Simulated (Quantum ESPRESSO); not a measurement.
# MnPd: spin spirals in supercells

Wanted: E(q) of MnPd at simple fractions of a reciprocal vector.

Method: LDA; plane waves with GBRV 1.5 LDA potentials, no spin-orbit coupling, flat spiral in a supercell, in Quantum ESPRESSO 7.5.

## Step 1: The structure

The structure is tetragonal, space group P4/mmm (No. 123). Conventional cell: a = 2.877 Å, b = 2.877 Å, c = 3.585 Å, α = 90.00°, β = 90.00°, γ = 90.00°. Nearest to Mn lie 8 Pd at 2.71 Å and 4 Mn at 2.88 Å. Pd has 8 Mn at 2.71 Å and 4 Pd at 2.88 Å nearest. Farther neighbours are not listed.

As a file:

```cif
data_structure
_symmetry_space_group_name_H-M 'P 1'
_symmetry_Int_Tables_number 1
_cell_length_a 2.8770
_cell_length_b 2.8770
_cell_length_c 3.5850
_cell_angle_alpha 90.000
_cell_angle_beta 90.000
_cell_angle_gamma 90.000
_cell_volume 29.67
loop_
_atom_site_label
_atom_site_type_symbol
_atom_site_fract_x
_atom_site_fract_y
_atom_site_fract_z
_atom_site_occupancy
Mn1 Mn 0.00000 0.00000 0.00000 1
Pd2 Pd 0.50000 0.50000 0.50000 1
```

The cell comes from the Crystallography Open Database.

## Step 2: Parallel moments, one cell

Input file pw.in:

```
&CONTROL
  calculation = 'scf'
  prefix = 'pwscf'
  outdir = './tmp'
  pseudo_dir = './pseudo'
  disk_io = 'nowf'
/
&SYSTEM
  ibrav = 0
  nat = 2
  ntyp = 2
  ecutwfc = 34
  ecutrho = 238
  nbnd = 46
  occupations = 'smearing'
  smearing = 'fd'
  degauss = 0.00999582
  noncolin = .true.
  starting_magnetization(1) = 0.2333
  angle1(1) = 90
  angle2(1) = 0
  starting_magnetization(2) = 0
/
&ELECTRONS
  conv_thr = 2d-08
  electron_maxstep = 150
  mixing_beta = 0.3
/
ATOMIC_SPECIES
Mn     54.9380 mn_lda_v1.5.uspp.F.UPF
Pd    106.4200 pd_lda_v1.4.uspp.F.UPF
CELL_PARAMETERS bohr
   5.4367420605    0.0000000000    0.0000000000
   0.0000000000    5.4367420605    0.0000000000
   0.0000000000    0.0000000000    6.7746681568
ATOMIC_POSITIONS crystal
Mn      0.0000000000    0.0000000000    0.0000000000
Pd      0.5000000000    0.5000000000    0.5000000000
K_POINTS automatic
6 12 6 0 0 0
```

Command:

```sh
$ OMP_NUM_THREADS=1 mpirun -n 4 pw.x -nk 4 -in pw.in > pw.out
```

What it wrote:

```text
Program PWSCF v.7.5 starts

     Message from routine setup:
     using ibrav=0 with symmetry is DISCOURAGED, use correct ibrav instead

     K-points division:     npool     =       4
     Subspace diagonalization in iterative solution of the eigenvalue problem:

     G-vector sticks info
     --------------------
     sticks:   dense  smooth     PW     G-vecs:    dense   smooth      PW
     Sum         561     325    109                12441     5341    1035

     Using Slab Decomposition

     bravais-lattice index     =            0
     lattice parameter (alat)  =       5.4367  a.u.
     unit-cell volume          =     200.2468 (a.u.)^3
     number of atoms/cell      =            2
     number of atomic types    =            2
     number of electrons       =        31.00
     number of Kohn-Sham states=           46
     kinetic-energy cutoff     =      34.0000  Ry
     charge density cutoff     =     238.0000  Ry
     scf convergence threshold =      2.0E-08
     mixing beta               =       0.3000
     number of iterations used =            8  plain     mixing
     Exchange-correlation=  SLA  PZ   NOGX NOGC
                           (   1   1   0   0   0   0   0)
     Noncollinear calculation without spin-orbit

     celldm(1)=   5.436742  celldm(2)=   0.000000  celldm(3)=   0.000000
     celldm(4)=   0.000000  celldm(5)=   0.000000  celldm(6)=   0.000000

     crystal axes: (cart. coord. in units of alat)
               a(1) = (   1.000000   0.000000   0.000000 )
               a(2) = (   0.000000   1.000000   0.000000 )
               a(3) = (   0.000000   0.000000   1.246090 )

     reciprocal axes: (cart. coord. in units 2 pi/alat)
               b(1) = (  1.000000  0.000000  0.000000 )
               b(2) = (  0.000000  1.000000  0.000000 )
               b(3) = (  0.000000  0.000000  0.802510 )

     PseudoPot. # 1 for Mn read from file:
     mn_lda_v1.5.uspp.F.UPF
     Pseudo is Ultrasoft + core correction, Zval = 15.0
     Generated by new atomic code, or converted to UPF format
     Using radial grid of  859 points,  6 beta functions with:
                l(1) =   0
                l(2) =   0
                l(3) =   1
                l(4) =   1
                l(5) =   2
                l(6) =   2
     Q(r) pseudized with  8 coefficients,  rinner =    0.950   0.950   0.950
                                                       0.950   0.950

     PseudoPot. # 2 for Pd read from file:
     pd_lda_v1.4.uspp.F.UPF
     Pseudo is Ultrasoft + core correction, Zval = 16.0
     Generated by new atomic code, or converted to UPF format
     Using radial grid of  887 points,  6 beta functions with:
                l(1) =   0
                l(2) =   0
                l(3) =   1
                l(4) =   1
                l(5) =   2
                l(6) =   2
     Q(r) pseudized with  8 coefficients,  rinner =    1.130   1.130   1.130
                                                       1.130   1.130

     atomic species   valence    mass     pseudopotential
     Mn               15.00    54.93800     Mn( 1.00)
     Pd               16.00   106.42000     Pd( 1.00)

      8 Sym. Ops., with inversion, found

   Cartesian axes

     site n.     atom                  positions (alat units)
         1        Mn     tau(   1) = (   0.0000000   0.0000000   0.0000000  )
         2        Pd     tau(   2) = (   0.5000000   0.5000000   0.6230448  )

     number of k points=   160  Fermi-Dirac smearing, width (Ry)=  0.0100

     Number of k-points >= 100: set verbosity='high' to print them.

     Dense  grid:    12441 G-vectors     FFT dimensions: (  27,  27,  36)

     Smooth grid:     5341 G-vectors     FFT dimensions: (  24,  24,  25)

     Check: negative core charge=   -0.000021
     Generating pointlists ...
     new r_m :   0.3888 (alat units)  2.1136 (a.u.) for type    1
     new r_m :   0.3888 (alat units)  2.1136 (a.u.) for type    2

     Initial potential from superposition of free atoms

     starting charge      29.9999, renormalised to      31.0000

     negative rho (up, down):  7.278E-02 0.000E+00

 ==============================================================================
     atom number    1 relative position :    0.0000   0.0000   0.0000
     charge :    13.758580  (integrated on a sphere of radius 0.389)
     magnetization :          3.174868    0.000000    0.000000
     magnetization/charge:    0.230755    0.000000    0.000000
     polar coord.: r, theta, phi [deg] :     3.174868   90.000000    0.000000

 ==============================================================================

 ==============================================================================
     atom number    2 relative position :    0.5000   0.5000   0.6230
     charge :    14.986729  (integrated on a sphere of radius 0.389)
     magnetization :          0.060256    0.000000    0.000000
     magnetization/charge:    0.004021    0.000000    0.000000
     polar coord.: r, theta, phi [deg] :     0.060256   90.000000    0.000000

 ==============================================================================
     Starting wfcs are   50 randomized atomic wfcs

     Self-consistent Calculation

     iteration #  1     ecut=    34.00 Ry     beta= 0.30
     Davidson diagonalization with overlap
     ethr =  1.00E-02,  avg # of iterations =  3.7

     negative rho (up, down):  7.222E-02 0.000E+00

     total energy              =    -408.91078188 Ry
     estimated scf accuracy    <       4.24258744 Ry

     total magnetization       =     2.44     0.00     0.00 Bohr mag/cell
     absolute magnetization    =     2.57 Bohr mag/cell

     iteration #  2     ecut=    34.00 Ry     beta= 0.30
     Davidson diagonalization with overlap
     ethr =  1.00E-02,  avg # of iterations =  2.0

     negative rho (up, down):  7.324E-02 0.000E+00

     total energy              =    -409.43005981 Ry
     estimated scf accuracy    <       4.02460875 Ry

     total magnetization       =     2.33     0.00     0.00 Bohr mag/cell
     absolute magnetization    =     2.37 Bohr mag/cell

     iteration #  3     ecut=    34.00 Ry     beta= 0.30
     Davidson diagonalization with overlap
     ethr =  1.00E-02,  avg # of iterations =  1.8

     negative rho (up, down):  7.343E-02 0.000E+00

     total energy              =    -409.94186927 Ry
     estimated scf accuracy    <       0.15621760 Ry

     total magnetization       =     3.82    -0.00     0.00 Bohr mag/cell
     absolute magnetization    =     3.84 Bohr mag/cell

     [... further iterations left out ...]

     iteration #  9     ecut=    34.00 Ry     beta= 0.30
     Davidson diagonalization with overlap
     ethr =  7.75E-07,  avg # of iterations =  2.0

     negative rho (up, down):  7.423E-02 0.000E+00

     total energy              =    -409.97289296 Ry
     estimated scf accuracy    <       0.00003558 Ry

     total magnetization       =     4.24     0.00     0.00 Bohr mag/cell
     absolute magnetization    =     4.29 Bohr mag/cell

     iteration # 10     ecut=    34.00 Ry     beta= 0.30
     Davidson diagonalization with overlap
     ethr =  1.15E-07,  avg # of iterations =  1.7

     negative rho (up, down):  7.423E-02 0.000E+00

     total energy              =    -409.97289509 Ry
     estimated scf accuracy    <       0.00000393 Ry

     total magnetization       =     4.25     0.00    -0.00 Bohr mag/cell
     absolute magnetization    =     4.29 Bohr mag/cell

     iteration # 11     ecut=    34.00 Ry     beta= 0.30
     Davidson diagonalization with overlap
     ethr =  1.27E-08,  avg # of iterations =  1.7

     negative rho (up, down):  7.423E-02 0.000E+00

     total energy              =    -409.97289572 Ry
     estimated scf accuracy    <       0.00000051 Ry

     total magnetization       =     4.25    -0.00    -0.00 Bohr mag/cell
     absolute magnetization    =     4.29 Bohr mag/cell

     iteration # 12     ecut=    34.00 Ry     beta= 0.30
     Davidson diagonalization with overlap
     ethr =  1.63E-09,  avg # of iterations =  2.2

     negative rho (up, down):  7.423E-02 0.000E+00

 ==============================================================================
     atom number    1 relative position :    0.0000   0.0000   0.0000
     charge :    13.564971  (integrated on a sphere of radius 0.389)
     magnetization :          3.751760   -0.000000   -0.000000
     magnetization/charge:    0.276577   -0.000000   -0.000000
     polar coord.: r, theta, phi [deg] :     3.751760   90.000000   -0.000000

 ==============================================================================

 ==============================================================================
     atom number    2 relative position :    0.5000   0.5000   0.6230
     charge :    14.375547  (integrated on a sphere of radius 0.389)
     magnetization :          0.356483    0.000000    0.000000
     magnetization/charge:    0.024798    0.000000    0.000000
     polar coord.: r, theta, phi [deg] :     0.356483   90.000000    0.000000

 ==============================================================================

     End of self-consistent calculation

     Number of k-points >= 100: set verbosity='high' to print the bands.

     the Fermi energy is    16.4347 ev

!    total energy              =    -409.97289587 Ry
     estimated scf accuracy    <       0.00000001 Ry
     smearing contrib. (-TS)   =      -0.00610760 Ry
     internal energy E=F+TS    =    -409.96678826 Ry

     The total energy is F=E-TS. E is the sum of the following terms:
     one-electron contribution =    -146.52036122 Ry
     hartree contribution      =      92.99251823 Ry
     xc contribution           =     -57.42656013 Ry
     ewald contribution        =    -299.01238514 Ry

     total magnetization       =     4.25    -0.00     0.00 Bohr mag/cell
     absolute magnetization    =     4.29 Bohr mag/cell

     convergence has been achieved in  12 iterations

=------------------------------------------------------------------------------=
   JOB DONE.
=------------------------------------------------------------------------------=
```

Wall time 50 s (4 MPI ranks of Arm Neoverse V1, shared host); peak memory 0.41 GiB.

Spin moment in the atom's sphere by atom:

```tsv
atom	x (μB)	y (μB)	z (μB)	size
Mn1	3.75	0.00	0.00	3.75
Pd2	0.36	0.00	0.00	0.36
```

This step gave:

```yaml
smearing_term_ts: 0.08310 eV
magnetization: 4.247, 0, 0 μB
absolute_magnetization: 4.29 μB
final_state: ferromagnetic
```

## Step 3: One turn in 2 cells along the input cell's b

Neighbouring cells are turned by 180° in the xy plane; the cell holds 4 atoms.

Input file pw.in:

```
&CONTROL
  calculation = 'scf'
  prefix = 'pwscf'
  outdir = './tmp'
  pseudo_dir = './pseudo'
  disk_io = 'nowf'
/
&SYSTEM
  ibrav = 0
  nat = 4
  ntyp = 4
  ecutwfc = 34
  ecutrho = 238
  nbnd = 82
  occupations = 'smearing'
  smearing = 'fd'
  degauss = 0.00999582
  noncolin = .true.
  starting_magnetization(1) = 0.2333
  angle1(1) = 90
  angle2(1) = 0
  starting_magnetization(2) = 0.2333
  angle1(2) = 90
  angle2(2) = 180
  starting_magnetization(3) = 0
  starting_magnetization(4) = 0
/
&ELECTRONS
  conv_thr = 4d-08
  electron_maxstep = 150
  mixing_beta = 0.3
/
ATOMIC_SPECIES
Mn1    54.9380 mn_lda_v1.5.uspp.F.UPF
Mn2    54.9380 mn_lda_v1.5.uspp.F.UPF
Pd1   106.4200 pd_lda_v1.4.uspp.F.UPF
Pd2   106.4200 pd_lda_v1.4.uspp.F.UPF
CELL_PARAMETERS bohr
   5.4367420605    0.0000000000    0.0000000000
   0.0000000000   10.8734841211    0.0000000000
   0.0000000000    0.0000000000    6.7746681568
ATOMIC_POSITIONS crystal
Mn1     0.0000000000    0.0000000000    0.0000000000
Mn2     0.0000000000    0.5000000000    0.0000000000
Pd1     0.5000000000    0.2500000000    0.5000000000
Pd2     0.5000000000    0.7500000000    0.5000000000
K_POINTS automatic
6 6 6 0 0 0
```

What it wrote:

```text
     [... lines left out ...]
Program PWSCF v.7.5 starts
     [... lines left out ...]
     number of atoms/cell      =            4
     [... lines left out ...]
     number of electrons       =        62.00
     number of Kohn-Sham states=           82
     kinetic-energy cutoff     =      34.0000  Ry
     charge density cutoff     =     238.0000  Ry
     scf convergence threshold =      4.0E-08
     [... lines left out ...]
     Noncollinear calculation without spin-orbit
     [... lines left out ...]
      4 Sym. Ops. (no inversion) found
     [... lines left out ...]
     number of k points=    96  Fermi-Dirac smearing, width (Ry)=  0.0100
     [... lines left out ...]
     iteration # 14     ecut=    34.00 Ry     beta= 0.30
     [... lines left out ...]
     atom number    1 relative position :    0.0000   0.0000   0.0000
     [... lines left out ...]
     magnetization :          3.704761    0.000000    0.000000
     [... lines left out ...]
     atom number    2 relative position :    0.0000   1.0000   0.0000
     [... lines left out ...]
     magnetization :         -3.704770   -0.000000   -0.000000
     [... lines left out ...]
     atom number    3 relative position :    0.5000   0.5000   0.6230
     [... lines left out ...]
     magnetization :          0.000002   -0.000000    0.000000
     [... lines left out ...]
     atom number    4 relative position :    0.5000   1.5000   0.6230
     [... lines left out ...]
     magnetization :          0.000003    0.000000   -0.000000
     [... lines left out ...]
     the Fermi energy is    16.4250 ev
!    total energy              =    -819.96460684 Ry
     estimated scf accuracy    <          3.9E-09 Ry
     smearing contrib. (-TS)   =      -0.00950933 Ry
     [... lines left out ...]
     total magnetization       =    -0.00     0.00     0.00 Bohr mag/cell
     absolute magnetization    =     7.91 Bohr mag/cell
     convergence has been achieved in  14 iterations
```

Run time: 2.4 min. Hardware: 4 MPI ranks; peak memory 0.71 GiB; 9.7 min of CPU time.

Spin moment in the atom's sphere by atom:

```tsv
atom	x (μB)	y (μB)	z (μB)	size
Mn1	3.70	0.00	0.00	3.70
Mn2	-3.70	0.00	0.00	3.70
Pd3	0.00	0.00	0.00	0.00
Pd4	0.00	0.00	0.00	0.00
```

This step gave:

- smearing term TS: 0.1294 eV
- magnetization: 0, 0, 0 μB
- absolute magnetization: 7.913 μB
- final state: antiferromagnetic

## Step 4: One turn in 3 cells along the input cell's b

Neighbouring cells are turned by 120° in the xy plane; the cell holds 6 atoms.

Input file pw.in:

```
&CONTROL
  calculation = 'scf'
  prefix = 'pwscf'
  outdir = './tmp'
  pseudo_dir = './pseudo'
  disk_io = 'nowf'
/
&SYSTEM
  ibrav = 0
  nat = 6
  ntyp = 6
  ecutwfc = 34
  ecutrho = 238
  nbnd = 118
  occupations = 'smearing'
  smearing = 'fd'
  degauss = 0.00999582
  noncolin = .true.
  starting_magnetization(1) = 0.2333
  angle1(1) = 90
  angle2(1) = 0
  starting_magnetization(2) = 0.2333
  angle1(2) = 90
  angle2(2) = 120
  starting_magnetization(3) = 0.2333
  angle1(3) = 90
  angle2(3) = -120
  starting_magnetization(4) = 0
  starting_magnetization(5) = 0
  starting_magnetization(6) = 0
/
&ELECTRONS
  conv_thr = 6d-08
  electron_maxstep = 150
  mixing_beta = 0.3
/
ATOMIC_SPECIES
Mn1    54.9380 mn_lda_v1.5.uspp.F.UPF
Mn2    54.9380 mn_lda_v1.5.uspp.F.UPF
Mn3    54.9380 mn_lda_v1.5.uspp.F.UPF
Pd1   106.4200 pd_lda_v1.4.uspp.F.UPF
Pd2   106.4200 pd_lda_v1.4.uspp.F.UPF
Pd3   106.4200 pd_lda_v1.4.uspp.F.UPF
CELL_PARAMETERS bohr
   5.4367420605    0.0000000000    0.0000000000
   0.0000000000   16.3102261816    0.0000000000
   0.0000000000    0.0000000000    6.7746681568
ATOMIC_POSITIONS crystal
Mn1     0.0000000000    0.0000000000    0.0000000000
Mn2     0.0000000000    0.3333333333    0.0000000000
Mn3     0.0000000000    0.6666666667    0.0000000000
Pd1     0.5000000000    0.1666666667    0.5000000000
Pd2     0.5000000000    0.5000000000    0.5000000000
Pd3     0.5000000000    0.8333333333    0.5000000000
K_POINTS automatic
6 4 6 0 0 0
```

What it wrote:

```text
     [... lines left out ...]
Program PWSCF v.7.5 starts
     [... lines left out ...]
     number of atoms/cell      =            6
     [... lines left out ...]
     number of electrons       =        93.00
     number of Kohn-Sham states=          118
     kinetic-energy cutoff     =      34.0000  Ry
     charge density cutoff     =     238.0000  Ry
     scf convergence threshold =      6.0E-08
     [... lines left out ...]
     Noncollinear calculation without spin-orbit
     [... lines left out ...]
      2 Sym. Ops. (no inversion) found
     [... lines left out ...]
     number of k points=    84  Fermi-Dirac smearing, width (Ry)=  0.0100
     [... lines left out ...]
     iteration # 17     ecut=    34.00 Ry     beta= 0.30
     [... lines left out ...]
     atom number    1 relative position :    0.0000   0.0000   0.0000
     [... lines left out ...]
     magnetization :          3.715809    0.000018    0.000000
     [... lines left out ...]
     atom number    2 relative position :    0.0000   1.0000   0.0000
     [... lines left out ...]
     magnetization :         -1.858286    3.217860    0.000000
     [... lines left out ...]
     atom number    3 relative position :    0.0000   2.0000   0.0000
     [... lines left out ...]
     magnetization :         -1.858319   -3.217827    0.000000
     [... lines left out ...]
     atom number    4 relative position :    0.5000   0.5000   0.6230
     [... lines left out ...]
     magnetization :          0.071554    0.123969   -0.000000
     [... lines left out ...]
     atom number    5 relative position :    0.5000   1.5000   0.6230
     [... lines left out ...]
     magnetization :         -0.143201   -0.000000    0.000000
     [... lines left out ...]
     atom number    6 relative position :    0.5000   2.5000   0.6230
     [... lines left out ...]
     magnetization :          0.071555   -0.123972    0.000000
     [... lines left out ...]
     the Fermi energy is    16.4404 ev
!    total energy              =   -1229.93990625 Ry
     estimated scf accuracy    <       0.00000006 Ry
     smearing contrib. (-TS)   =      -0.01594495 Ry
     [... lines left out ...]
     total magnetization       =    -0.00     0.00    -0.00 Bohr mag/cell
     absolute magnetization    =    12.22 Bohr mag/cell
     convergence has been achieved in  17 iterations
```

Elapsed: 5.9 min, on 4 MPI ranks; peak memory 1.2 GiB; 24 min of CPU time.

Spin moment in the atom's sphere by atom:

```tsv
atom	x (μB)	y (μB)	z (μB)	size
Mn1	3.72	0.00	0.00	3.72
Mn2	-1.86	3.22	0.00	3.72
Mn3	-1.86	-3.22	0.00	3.72
Pd4	0.07	0.12	0.00	0.14
Pd5	-0.14	0.00	0.00	0.14
Pd6	0.07	-0.12	0.00	0.14
```

Numbers from this step:

| Item | Value |
| --- | --- |
| smearing term TS | 0.2169 eV |
| magnetization | -0.001, 0, 0 μB |
| absolute magnetization | 12.22 μB |
| final state | non-collinear |

Valence density in the bc plane at fractional x = 0.000, with atoms of Mn within 0.2 Å of it. It is the smooth field of the valence electrons, not physical close to the nuclei.

Values in e/Å³, 5 rows by 16 columns, each cell a mean:
```
 8  1  0  0  4  9  3  0  0  1  9  5  0  0  1  6
 0  0  0  0  0  0  0  0  0  0  0  0  0  0  0  0
 0  0  0  0  0  0  0  0  0  0  0  0  0  0  0  0
 1  0  0  0  0  1  0  0  0  0  1  0  0  0  0  1
11  1  0  0  6 12  4  0  0  2 12  8  1  0  1 10
```
Columns run along b (8.6 Å), rows up along c (3.6 Å). Atoms in or near the plane, at fractional coordinates: Mn at (0.00, 0.00), Mn at (0.33, 0.00), Mn at (0.67, 0.00).

[end of part 1 of 2]

[Logs and program files are shortened in this print: banners, set-up blocks, solver, clock and traceback lines can be left out without a mark of their own.]

[Logs are printed without paths, hosts, clocks, repeated set-up lines and the standing remarks that a program may print on its own settings, such as how far it seeks lower states.]

[Hosts, paths, dates, database ids (printed as entryN), source tags and the programs' standing remarks are cut or masked in the printed files.]

[Where a cell is said to come from a database of computed structures, the database is the Materials Project.]
